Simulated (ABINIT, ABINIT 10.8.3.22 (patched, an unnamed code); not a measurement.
## How the form of the self-energy moves the gap of LiHF2 (C2/m)

How much does the gap of LiHF2 (C2/m) depend on the approximation to the self-energy?

Program: ABINIT 10.8.3.22 (patched build). Level of theory: PBEsol and many-body steps on it, plane waves. Results are calculated unless marked as measured.

## Step 1: Starting point

Symmetry: C2/m, No. 12, monoclinic system. The conventional cell has a = 5.095 Å, b = 3.070 Å, c = 4.903 Å, α = 90.00°, β = 121.02°, γ = 90.00°. Nearest to Li lie 6 F at 2.00 to 2.04 Å. Nearest to H lie 2 F at 1.14 Å. Nearest to F lie 1 H at 1.14 Å and 3 Li at 2.00 to 2.04 Å. Farther neighbours and most contacts between anions are not listed.

The cell and positions are those that the Materials Project relaxed with its own functionals (PBE, PBE+U or r2SCAN), kept fixed.

## Step 2: Empty states on the mesh, 4×4×2 mesh, 68 bands

This step: ABINIT 10.8.3.22 (patched build); DFT, PBEsol, plane waves, norm-conserving pseudopotentials.

The sums over transitions need many empty states on a uniform mesh; this step solves for them.

The input, run.abi:

```
acell 3*1.0 Angstrom
rprim 
  2.547496000000 -1.534899000000 0.000000000000
  2.547496000000 1.534899000000 0.000000000000
  -2.526944000000 -0.000000000000 4.201520000000
ntypat 3
znucl 3 1 9
natom 4
typat 1 2 3 3
xred 
  0.000000000000 0.000000000000 0.000000000000
  0.000000000000 0.000000000000 0.500000000000
  0.209803000000 0.209803000000 0.750702000000
  0.790197000000 0.790197000000 0.249298000000
pp_dirpath "pseudos"
pseudos "Li.upf, H.upf, F.upf"
ecut 36
ngkpt 4 4 2
nshiftk 1
shiftk 0 0 0
kptopt 1
chksymbreak 0
iscf -2
irdden 1
istwfk *1
nband 68
nbdbuf 6
tolwfr 1e-09
nstep 60
prtvol 0
indata_prefix "in"
outdata_prefix "out"
tmpdata_prefix "tmp"
```

The run is started by

```bash
$ abinit run.abi > log
```

Numbers of over 12 decimals in the logs are rounded to 6 here.

Log:

```text
.Version 10.8.3.22 of ABINIT. v10.8.2 released Aug 2026.

 Symmetries : space group C2/m (# 12); Bravais mC (1-face-center monocl.)
[... echo of the input left out ...]
== DATASET  1 ==================================================================
-   mpi_nproc: 1, omp_nthreads: -1 (-1 if OMP is not activated)

--- !DatasetInfo
iteration_state: {dtset: 1, }
dimensions: {natom: 4, nkpt: 14, mband: 68, nsppol: 1, nspinor: 1, nspden: 1, mpw: 2327, }
cutoff_energies: {ecut:  36.0, pawecutdg:  -1.0, }
[...]
2.39177    2.39417    2.44829    2.45026    2.46333    2.47582    2.53629    2.54467
   2.60056    2.61312    2.70074    2.75761    2.81141    2.84884    2.85526    2.90238
   2.92483    2.96166    2.97065    2.97343
 prteigrs : prtvol=0 or 1, do not print more k-points.

== END DATASET(S) ==============================================================
================================================================================

 -outvars: echo values of variables after computation  --------
            nband          68
             nkpt          14
          spgroup          12
 [... the other variables as echoed above ...]

 Calculation completed.
```

It took 31 s on 1 MPI rank of Arm Neoverse V2, shared host; peak memory 0.09 GiB.

This step gave:

```yaml
gap: 8.408 eV
k_of_the_valence_top: 0, 0, 0.5
k_of_the_conduction_bottom: 0, 0, 0
least_direct_gap: 8.531 eV
k_points_computed: 14
lowest_point_of_the_top_converged_band_above_the_valence_top: 75.8272 eV
```

On this mesh the gap is 8.408 eV.

The density comes from a self-consistent run that is not shown.

## Step 3: Screening, 4×4×2 mesh, 30 bands, screening to 114.3 eV

The RPA dielectric matrix is built and inverted for each q.

This step: RPA screening on PBEsol, plane waves, norm-conserving pseudopotentials.

Edit run.abi of step 2 so:

```diff
@@ -22,10 +22,11 @@
 chksymbreak 0
-iscf -2
-irdden 1
 istwfk *1
-nband 68
-nbdbuf 6
-tolwfr 1e-09
-nstep 60
-prtvol 0
+occopt 1
+irdwfk 1
+optdriver 3
+nband 30
+ecuteps 4.2
+inclvkb 2
+awtr 1
+symchi 1
 indata_prefix "in"
```

The run is started by

```bash
$ abinit run.abi > log
```

Log:

```text
.Version 10.8.3.22 of ABINIT. v10.8.2 released Aug 2026.

 Symmetries : space group C2/m (# 12); Bravais mC (1-face-center monocl.)
[... echo of the input left out ...]
== DATASET  1 ==================================================================
-   mpi_nproc: 1, omp_nthreads: -1 (-1 if OMP is not activated)

--- !DatasetInfo
iteration_state: {dtset: 1, }
dimensions: {natom: 4, nkpt: 14, mband: 30, nsppol: 1, nspinor: 1, nspden: 1, mpw: 2327, }
cutoff_energies: {ecut:  36.0, pawecutdg:  -1.0, }
electrons: {nelect:   1.80000000E+01, charge:   0.00000000E+00, occopt:   1.00000000E+00, tsmear:   1.00000000E-02, }

 SCREENING: Calculation of the susceptibility and dielectric matrices

 Based on a program developped by R.W. Godby, V. Olevano, G. Onida, and L. Reining.
 Incorporated in ABINIT by V. Olevano, G.-M. Rignanese, and M. Torrent.
.Using double precision arithmetic ; gwpc =  8

[... cell and pseudopotentials left out ...]
--------------------------------------------------------------------------------

 ==== K-mesh for the wavefunctions ====
 Number of points in the irreducible wedge :    14
[... list of points left out ...]
 Together with  4 symmetry operations and time-reversal symmetry
 yields    32 points in the full Brillouin Zone.

 ==== Q-mesh for the screening function ====
 Number of points in the irreducible wedge :    14
[... list of points left out ...]
 Together with  4 symmetry operations and time-reversal symmetry
 yields    32 points in the full Brillouin Zone.

 setmesh: FFT mesh size selected  =    20x   20x   30
          total number of points  =        12000

 vcoul_init : cutoff-mode = AUXILIARY_FUNCTION
 q-points for optical limit:   1
     1)      0.000010    0.000020    0.000030

- screening: taking advantage of time-reversal symmetry
- Maximum band index for partially occupied states nbvw = 9
- Remaining bands to be divided among processors   nbcw = 21
- Number of bands treated by each node ~21

 Number of electrons calculated from density =   18.0000; Expected =   18.0000
 average of density, n =  0.081179
 r_s =    1.4327
 omega_plasma =   27.4839 [eV]

 calculating chi0 at frequencies [eV] :
  1    0.000000E+00    0.000000E+00
  2    0.000000E+00    2.748392E+01

--------------------------------------------------------------------------------
  q-point number  1        q = ( 0.000000, 0.000000, 0.000000) [r.l.u.]
--------------------------------------------------------------------------------
[... chi0 elements left out ...]
 For q-point:  0.000010 0.000020 0.000030
  dielectric constant =   2.0530
  dielectric constant without local fields =   2.1438

  Average fulfillment of the sum rule on Im[epsilon] for q-point    1 :     30.15  [%]
[... wings left out ...]
  q-point number  2        q = ( 0.250000, 0.000000, 0.000000) [r.l.u.]
--------------------------------------------------------------------------------
[... chi0 elements left out ...]
  Average fulfillment of the sum rule on Im[epsilon] for q-point    2 :     43.68  [%]

 [... 12 further q-points ...]
```

It took 11 s on 1 MPI rank; peak memory 0.18 GiB.

Numbers from this step:

```yaml
eps_infinity_with_local_fields_on_this_mesh_along_the_program_s_q_direction: 2.053
the_same_without_local_fields: 2.144
plasma_frequency: 27.48 eV
plane_waves_in_the_screening_matrix: 89
```

Local fields lower ε∞ by 4 %. On a Γ-centred mesh this coarse the value itself is usually too large, while a short band sum pulls it down.

## Step 4: G0W0, Godby-Needs plasmon pole

The self-energy is evaluated for the states that the input lists, and the levels follow from it, in one-shot runs by the linearised quasiparticle equation.

This step: G0W0 on PBEsol, plane waves, norm-conserving pseudopotentials.

Edit run.abi of step 3 so:

```diff
@@ -25,8 +25,17 @@
 irdwfk 1
-optdriver 3
+optdriver 4
 nband 30
+gwcalctyp 0
+ecutsigx 36
+symsigma 1
+nkptgw 2
+kptgw 
+  0.0000000000 0.0000000000 0.5000000000
+  0.0000000000 0.0000000000 0.0000000000
+bdgw 
+  8 11
+  8 11
 ecuteps 4.2
-inclvkb 2
-awtr 1
-symchi 1
+irdscr 1
+ppmodel 1
 indata_prefix "in"
```

The run is started by

```bash
$ abinit run.abi > log
```

Log:

```text
.Version 10.8.3.22 of ABINIT. v10.8.2 released Aug 2026.

 Symmetries : space group C2/m (# 12); Bravais mC (1-face-center monocl.)
[... echo of the input left out ...]
== DATASET  1 ==================================================================
-   mpi_nproc: 1, omp_nthreads: -1 (-1 if OMP is not activated)

--- !DatasetInfo
iteration_state: {dtset: 1, }
dimensions: {natom: 4, nkpt: 14, mband: 30, nsppol: 1, nspinor: 1, nspden: 1, mpw: 2327, }
cutoff_energies: {ecut:  36.0, pawecutdg:  -1.0, }
electrons: {nelect:   1.80000000E+01, charge:   0.00000000E+00, occopt:   1.00000000E+00, tsmear:   1.00000000E-02, }

 SIGMA: Calculation of the GW corrections

 Based on a program developped by R.W. Godby, V. Olevano, G. Onida, and L. Reining.
 Incorporated in ABINIT by V. Olevano, G.-M. Rignanese, and M. Torrent.
.Using double precision arithmetic ; gwpc =  8

[... cell and pseudopotentials left out ...]
--------------------------------------------------------------------------------

 ==== K-mesh for the wavefunctions ====
 Number of points in the irreducible wedge :    14
[... list of points left out ...]
 Together with  4 symmetry operations and time-reversal symmetry
 yields    32 points in the full Brillouin Zone.

 ==== Q-mesh for screening function ====
 Number of points in the irreducible wedge :    14
[... list of points left out ...]
 Together with  4 symmetry operations and time-reversal symmetry
 yields    32 points in the full Brillouin Zone.

 vcoul_init : cutoff-mode = AUXILIARY_FUNCTION
 q-points for optical limit:   1
     1)      0.000010    0.000020    0.000030
 setmesh: FFT mesh size selected  =    27x   27x   45
          total number of points  =        32805

 Number of electrons calculated from density =   18.0000; Expected =   18.0000
 average of density, n =  0.081179
 r_s =    1.4327
 omega_plasma =   27.4839 [eV]

 === KS Band Gaps ===
  >>>> For spin  1
   Minimum direct gap =   8.5313 [eV], located at k-point      :   0.0000  0.0000  0.0000
   Fundamental gap    =   8.4081 [eV], Top of valence bands at :   0.0000  0.0000  0.5000
                                       Bottom of conduction at :   0.0000  0.0000  0.0000
 SIGMA fundamental parameters:
 PLASMON POLE MODEL  1
 number of plane-waves for SigmaX                 2327
 number of plane-waves for SigmaC and W             89
 number of plane-waves for wavefunctions          2327
 number of bands                                    30
 number of independent spin polarizations            1
 number of spinorial components                      1
 number of k-points in IBZ                          14
 number of q-points in IBZ                          14
 number of symmetry operations                       4
 number of k-points in BZ                           32
 number of q-points in BZ                           32
 number of frequencies for dSigma/dE                 9
 frequency step for dSigma/dE [eV]                0.25
 number of omega for Sigma on real axis              0
 max omega for Sigma on real axis  [eV]           0.00
 zcut for avoiding poles [eV]                     0.10

 EPSILON^-1 parameters (SCR file):
 dimension of the eps^-1 matrix on file             89
 dimension of the eps^-1 matrix used                89
 number of plane-waves for wavefunctions          2327
 number of bands                                    30
 number of q-points in IBZ                          14
 number of frequencies                               2
 number of real frequencies                          1
 number of imag frequencies                          1

 matrix elements of self-energy operator (all in [eV])

 Perturbative Calculation

--- !SelfEnergy_ee
iteration_state: {dtset: 1, }
kpoint     : [   0.000,    0.000,    0.500, ]
spin       : 1
KS_gap     :    9.591
QP_gap     :   14.097
Delta_QP_KS:    4.506
data: !SigmaeeData |
     Band     E0 <VxcDFT>   SigX SigC(E0)      Z dSigC/dE  Sig(E)    E-E0       E
        8  -2.711 -22.449 -30.373   4.917   0.833  -0.201 -24.952  -2.503  -5.214
        9  -2.601 -22.716 -30.636   4.958   0.832  -0.202 -25.181  -2.465  -5.065
       10   6.990 -10.436  -5.691  -2.469   0.897  -0.114  -8.394   2.041   9.032
       11   9.683 -11.936  -6.668  -2.622   0.891  -0.122  -9.579   2.357  12.040

--- !SelfEnergy_ee
iteration_state: {dtset: 1, }
kpoint     : [   0.000,    0.000,    0.000, ]
spin       : 1
KS_gap     :    8.531
QP_gap     :   12.634
Delta_QP_KS:    4.103
data: !SigmaeeData |
     Band     E0 <VxcDFT>   SigX SigC(E0)      Z dSigC/dE  Sig(E)    E-E0       E
        8  -2.809 -22.503 -30.483   4.960   0.832  -0.202 -25.015  -2.511  -5.321
        9  -2.724 -23.300 -30.563   4.651   0.836  -0.196 -25.484  -2.184  -4.908
       10   5.807 -10.780  -6.129  -2.516   0.899  -0.113  -8.861   1.919   7.727
       11  10.146  -8.563  -3.435  -2.746   0.903  -0.107  -6.411   2.151  12.298

== END DATASET(S) ==============================================================
================================================================================

 -outvars: echo values of variables after computation  --------
           etotal      0.0000000000E+00
            nband          30
             nkpt          14
          spgroup          12
 [... the other variables as echoed above ...]

 Calculation completed.
```

Wall time 3.2 s (1 MPI rank); peak memory 0.18 GiB.

This step gave:

| Quantity | Value |
| --- | --- |
| G0W0 gap on the points computed | 12.64 eV |
| starting gap on the mesh | 8.408 eV |
| k of the valence top | 0, 0, 0 |
| k of the conduction bottom | 0, 0, 0 |
| Z at the valence top | 0.836 |
| Z at the conduction bottom | 0.899 |
| least direct G0W0 gap on the computed points | 12.64 eV |

The gap on the mesh goes from 8.41 eV to 12.64 eV, a correction of +4.23 eV.

## Step 5: G0W0, Hybertsen-Louie plasmon pole

Edit run.abi of step 4 so:

```diff
@@ -39,3 +39,3 @@
 irdscr 1
-ppmodel 1
+ppmodel 2
 indata_prefix "in"
```

The run is started by

```bash
$ abinit run.abi > log
```

Log:

```text
.Version 10.8.3.22 of ABINIT. v10.8.2 released Aug 2026.

 Symmetries : space group C2/m (# 12); Bravais mC (1-face-center monocl.)
[... echo of the input left out ...]
== DATASET  1 ==================================================================
-   mpi_nproc: 1, omp_nthreads: -1 (-1 if OMP is not activated)

--- !DatasetInfo
iteration_state: {dtset: 1, }
dimensions: {natom: 4, nkpt: 14, mband: 30, nsppol: 1, nspinor: 1, nspden: 1, mpw: 2327, }
cutoff_energies: {ecut:  36.0, pawecutdg:  -1.0, }
electrons: {nelect:   1.80000000E+01, charge:   0.00000000E+00, occopt:   1.00000000E+00, tsmear:   1.00000000E-02, }

 SIGMA: Calculation of the GW corrections

 Based on a program developped by R.W. Godby, V. Olevano, G. Onida, and L. Reining.
 Incorporated in ABINIT by V. Olevano, G.-M. Rignanese, and M. Torrent.
.Using double precision arithmetic ; gwpc =  8

[... cell and pseudopotentials left out ...]
--------------------------------------------------------------------------------

 ==== K-mesh for the wavefunctions ====
 Number of points in the irreducible wedge :    14
[... list of points left out ...]
 Together with  4 symmetry operations and time-reversal symmetry
 yields    32 points in the full Brillouin Zone.

 ==== Q-mesh for screening function ====
 Number of points in the irreducible wedge :    14
[... list of points left out ...]
 Together with  4 symmetry operations and time-reversal symmetry
 yields    32 points in the full Brillouin Zone.

 vcoul_init : cutoff-mode = AUXILIARY_FUNCTION
 q-points for optical limit:   1
     1)      0.000010    0.000020    0.000030
 setmesh: FFT mesh size selected  =    27x   27x   45
          total number of points  =        32805

 Number of electrons calculated from density =   18.0000; Expected =   18.0000
[...]
number of omega for Sigma on real axis              0
 max omega for Sigma on real axis  [eV]           0.00
 zcut for avoiding poles [eV]                     0.10

 EPSILON^-1 parameters (SCR file):
 dimension of the eps^-1 matrix on file             89
 dimension of the eps^-1 matrix used                89
 number of plane-waves for wavefunctions          2327
 number of bands                                    30
 number of q-points in IBZ                          14
 number of frequencies                               2
 number of real frequencies                          1
 number of imag frequencies                          1

 matrix elements of self-energy operator (all in [eV])

 Perturbative Calculation

--- !SelfEnergy_ee
iteration_state: {dtset: 1, }
kpoint     : [   0.000,    0.000,    0.500, ]
spin       : 1
KS_gap     :    9.591
QP_gap     :   14.741
Delta_QP_KS:    5.150
data: !SigmaeeData |
     Band     E0 <VxcDFT>   SigX SigC(E0)      Z dSigC/dE  Sig(E)    E-E0       E
        8  -2.711 -22.449 -30.373   4.335   0.899  -0.113 -25.675  -3.225  -5.936
        9  -2.601 -22.716 -30.636   4.370   0.898  -0.113 -25.905  -3.189  -5.789
       10   6.990 -10.436  -5.691  -2.637   0.931  -0.074  -8.474   1.962   8.952
[...]
--- !SelfEnergy_ee
iteration_state: {dtset: 1, }
kpoint     : [   0.000,    0.000,    0.000, ]
spin       : 1
KS_gap     :    8.531
QP_gap     :   13.115
Delta_QP_KS:    4.584
data: !SigmaeeData |
     Band     E0 <VxcDFT>   SigX SigC(E0)      Z dSigC/dE  Sig(E)    E-E0       E
[...]
10   5.807 -10.780  -6.129  -2.716   0.931  -0.074  -8.979   1.802   7.609
       11  10.146  -8.563  -3.435  -2.869   0.935  -0.070  -6.451   2.111  12.258

== END DATASET(S) ==============================================================
================================================================================

 -outvars: echo values of variables after computation  --------
           etotal      0.0000000000E+00
            nband          30
             nkpt          14
          spgroup          12
 [... the other variables as echoed above ...]

 Calculation completed.
```

Elapsed: 3.3 s, on 1 MPI rank; peak memory 0.19 GiB.

Numbers from this step:

* G0W0 gap on the points computed: 13.12 eV
* starting gap on the mesh: 8.408 eV
* k of the valence top: 0, 0, 0
* k of the conduction bottom: 0, 0, 0
* Z at the valence top: 0.901
* Z at the conduction bottom: 0.931
* least direct G0W0 gap on the computed points: 13.12 eV

Against G0W0 in ABINIT (4×4×2 mesh, 30 bands, screening to 114.3 eV, Godby-Needs plasmon pole), the gap moves by +0.480 eV.

## Step 6: G0W0, Engel-Farid plasmon pole

Edit run.abi of step 5 so:

```diff
@@ -39,3 +39,3 @@
 irdscr 1
-ppmodel 2
+ppmodel 4
 indata_prefix "in"
```

The run is started by

```bash
$ abinit run.abi > log
```

Log:

```text
.Version 10.8.3.22 of ABINIT. v10.8.2 released Aug 2026.

 Symmetries : space group C2/m (# 12); Bravais mC (1-face-center monocl.)
[... echo of the input left out ...]
== DATASET  1 ==================================================================
-   mpi_nproc: 1, omp_nthreads: -1 (-1 if OMP is not activated)

--- !DatasetInfo
iteration_state: {dtset: 1, }
dimensions: {natom: 4, nkpt: 14, mband: 30, nsppol: 1, nspinor: 1, nspden: 1, mpw: 2327, }
cutoff_energies: {ecut:  36.0, pawecutdg:  -1.0, }
[...]
Band     E0 <VxcDFT>   SigX SigC(E0)      Z dSigC/dE  Sig(E)    E-E0       E
[...]
10   5.807 -10.780  -6.129  -2.579   0.910  -0.099  -8.895   1.886   7.693
       11  10.146  -8.563  -3.435  -2.804   0.915  -0.093  -6.437   2.125  12.272

== END DATASET(S) ==============================================================
================================================================================

 -outvars: echo values of variables after computation  --------
           etotal      0.0000000000E+00
            nband          30
             nkpt          14
          spgroup          12
 [... the other variables as echoed above ...]

 Calculation completed.
```

The job ended after 2.6 s (1 MPI rank; peak memory 0.18 GiB).

Numbers from this step:

```yaml
g0w0_gap_on_the_points_computed: 12.62 eV
starting_gap_on_the_mesh: 8.408 eV
k_of_the_valence_top: 0, 0, 0
k_of_the_conduction_bottom: 0, 0, 0
least_direct_g0w0_gap_on_the_computed_points: 12.62 eV
```

Against G0W0 in ABINIT (4×4×2 mesh, 30 bands, screening to 114.3 eV, Godby-Needs plasmon pole), the gap moves by −0.014 eV.

[end of part 1 of 2]

[Paths, hosts, dates, memory and timing lines, banners, echoed tables and standing remarks are left out of the program output.]

[Logs are printed without paths, hosts, clocks, repeated set-up lines and the standing remarks that a program may print on its own settings, such as how far it seeks lower states.]

[Runs of the session that timed out or met a known fault of the program may be left out.]

[Hosts, paths, dates, database ids (printed as entryN), source tags and the programs' standing remarks are cut or masked in the printed files.]

[G0W0 gaps are taken among the corrected bands and points alone; a level outside them can change the order at an edge.]

[Where the unnamed code stands beside ABINIT at settings called matched, ABINIT's density can come from a denser mesh and the files from another edition; pairs whose starting gaps differed by over 0.03 eV were left out, so agreement reads better than it is.]
